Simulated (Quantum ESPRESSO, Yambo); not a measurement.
## A GW run on BN (Fmm2) in Yambo, with inputs changed

Aim: change inputs of a GW run on BN (Fmm2) and see what moves.

Program: Yambo 5.3.0. Level of theory: LDA and many-body steps on it, plane waves. Results are calculated unless marked as measured.

This is a report of a sequence of runs, with most program output left out.

### Step 1. Starting point

Symmetry: Fmm2, No. 42, orthorhombic system. The conventional cell has a = 2.503 Å, b = 6.991 Å, c = 4.332 Å, α = 90.00°, β = 90.00°, γ = 90.00°. B has 3 N at 1.44 Å nearest. Nearest to N lie 3 B at 1.44 Å. Farther neighbours and most contacts between anions are not listed.

Coordinates:

```xyz
2
Lattice="0.0000 3.4953 2.1661 1.2516 0.0000 2.1661 1.2516 3.4953 0.0000" Properties=species:S:1:pos:R:3 pbc="T T T"
B     1.2516    3.4953    0.0002
N     1.2516    3.4953    2.8881
```

The cell and positions are those that the Materials Project relaxed with its own functionals (PBE, PBE+U or r2SCAN), kept fixed. This is not the form that BN usually takes at ambient conditions.

### Step 2. Base

This step: Yambo 5.3.0; G0W0 on LDA, plane waves, norm-conserving pseudopotentials.

Now the one-shot GW correction: screening in the RPA, then the self-energy of the levels asked for.

Contents of gw2.in:

```
HF_and_locXC
gw0
dyson
ppa
em1d
rim_cut
RandQpts= 1000000
RandGvec= 1 RL
EXXRLvcs= 72 Ry
VXCRLvcs= 288 Ry
Chimod= "HARTREE"
% BndsRnXp
 1 | 95 |
%
NGsBlkXp= 17 Ry
% LongDrXp
 1 | 1 | 1 |
%
% GbndRnge
 1 | 95 |
%
DysSolver= "n"
ExtendOut
PPAPntXp= 27.21138 eV
% QPkrange
 45 | 45 | 3 | 6 |
 13 | 13 | 3 | 6 |
 10 | 10 | 3 | 6 |
 1 | 1 | 3 | 6 |
%
```

Run with:

```
$ OMP_NUM_THREADS=1 mpirun -n 4 yambo -F gw2.in -J gw2 -C gw2 > gw2.log
```

Elapsed: 4.8 min, on 4 MPI ranks of Arm Neoverse V1, shared host; peak memory 2 GiB; 19 min of CPU time.

Numbers from this step:

| Item | Value |
| --- | --- |
| G0W0 gap on the mesh | 5.412 eV |
| starting gap on the mesh | 3.680 eV |
| k of the valence top | -0.5, 0.3333, -0.1667 |
| k of the conduction bottom | 0, -0.5, -0.5 |
| least direct G0W0 gap on the computed points | 6.270 eV |
| Z at the valence top | 0.8081 |
| Z at the conduction bottom | 0.8421 |

The gap on the mesh goes from 3.68 eV to 5.41 eV, a correction of +1.73 eV.

### Step 3. More G vectors in the random integration

gw6.in, as its differences from gw2.in of step 2:

```diff
@@ -7,3 +7,3 @@
 RandQpts= 1000000
-RandGvec= 1 RL
+RandGvec= 59 RL
 EXXRLvcs= 72 Ry
@@ -30 +30,2 @@
 %
+QpgFull
```

Run with:

```
$ OMP_NUM_THREADS=1 mpirun -n 4 yambo -F gw6.in -J gw6,gw2_W -C gw6 > gw6.log
```

Run time: 9.5 min. Hardware: 4 MPI ranks; peak memory 2 GiB; 38 min of CPU time.

This step gave:

```
G0W0 gap on the mesh                         : 5.419 eV
starting gap on the mesh                     : 3.680 eV
k of the valence top                         : -0.5, 0.3333, -0.1667
k of the conduction bottom                   : 0, -0.5, -0.5
least direct G0W0 gap on the computed points : 6.277 eV
Z at the valence top                         : 0.8080
Z at the conduction bottom                   : 0.8420
```

Against G0W0 in Yambo (6×6×6 mesh, 95 bands, screening to 231.3 eV, Godby-Needs plasmon pole), the gap moves by +0.007 eV.

### Step 4. No random integration

gw7.in, as its differences from gw6.in of step 3:

```diff
@@ -6,4 +6,4 @@
 rim_cut
-RandQpts= 1000000
-RandGvec= 59 RL
+RandQpts= 0
+RandGvec= 1 RL
 EXXRLvcs= 72 Ry
@@ -30,2 +30 @@
 %
-QpgFull
```

Run with:

```
$ OMP_NUM_THREADS=1 mpirun -n 4 yambo -F gw7.in -J gw7,gw2_W -C gw7 > gw7.log
```

Wall time 82 s (4 MPI ranks); peak memory 2 GiB.

Numbers from this step:

```yaml
g0w0_gap_on_the_mesh: 5.410 eV
starting_gap_on_the_mesh: 3.680 eV
k_of_the_valence_top: -0.5, 0.3333, -0.1667
k_of_the_conduction_bottom: 0, -0.5, -0.5
least_direct_g0w0_gap_on_the_computed_points: 6.270 eV
z_at_the_valence_top: 0.8100
z_at_the_conduction_bottom: 0.8441
```

### Step 5. One G vector of screening

gw8.in, as its differences from gw7.in of step 4:

```diff
@@ -6,3 +6,3 @@
 rim_cut
-RandQpts= 0
+RandQpts= 1000000
 RandGvec= 1 RL
@@ -14,3 +14,3 @@
 %
-NGsBlkXp= 17 Ry
+NGsBlkXp= 1 RL
 % LongDrXp
```

Run with:

```
$ OMP_NUM_THREADS=1 mpirun -n 4 yambo -F gw8.in -J gw8 -C gw8 > gw8.log
```

Wall time 2 min (4 MPI ranks); peak memory 2 GiB; 7.9 min of CPU time.

The run ended normally, though the input holds a fault or crude settings.

The fault put into this input: one G vector of screening. It printed a gap of 6.23 eV, an artefact of the input.

### Step 6. The runs together

Times are wall times on 4 MPI ranks of Arm Neoverse V1, shared host, good to a factor of about two.

```csv
run,mesh,bands,screening cutoff (eV),DFT gap (eV),gap on the mesh (eV),direct (eV),time
base,6×6×6,95,231.3,3.680,5.412,6.270,4.8 min
more G vectors in the random integration,6×6×6,95,231.3,3.680,5.419,6.277,9.5 min
no random integration,6×6×6,95,231.3,3.680,5.410,6.270,82 s
```

### Step 7. Results

```json
{
 "base": "5.412 eV",
 "more G vectors in the random integration": "5.419 eV",
 "no random integration": "5.410 eV",
 "known limits": "not at the basis limit; coarse k mesh"
}
```

**Reading.** More G vectors in the random integration: +0.007 eV against base (keys changed: RandGvec and QpgFull; the shift is their joint effect). No random integration: −0.002 eV against base (keys changed: RandQpts). Bands and cutoff are finite, so the gap is not at the basis limit. The miss can reach some tenths of an eV and take either sign; the mesh is an error of its own. A denser mesh or path gives a starting gap of 3.61 eV: the GW mesh misses a band edge, so its gaps are not the fundamental one. The 6×6×6 mesh is coarse for this cell, which bears on the long-range parts of exchange and screening.

[Paths, hosts, dates, memory and timing lines, banners, echoed tables and standing remarks are left out of the program output.]

[Logs are printed without paths, hosts, clocks, repeated set-up lines and the standing remarks that a program may print on its own settings, such as how far it seeks lower states.]

[Runs of the session that timed out or met a known fault of the program may be left out.]

[Hosts, paths, dates, database ids (printed as entryN), source tags and the programs' standing remarks are cut or masked in the printed files.]

[This study's Quantum ESPRESSO runs used version 7.5.]
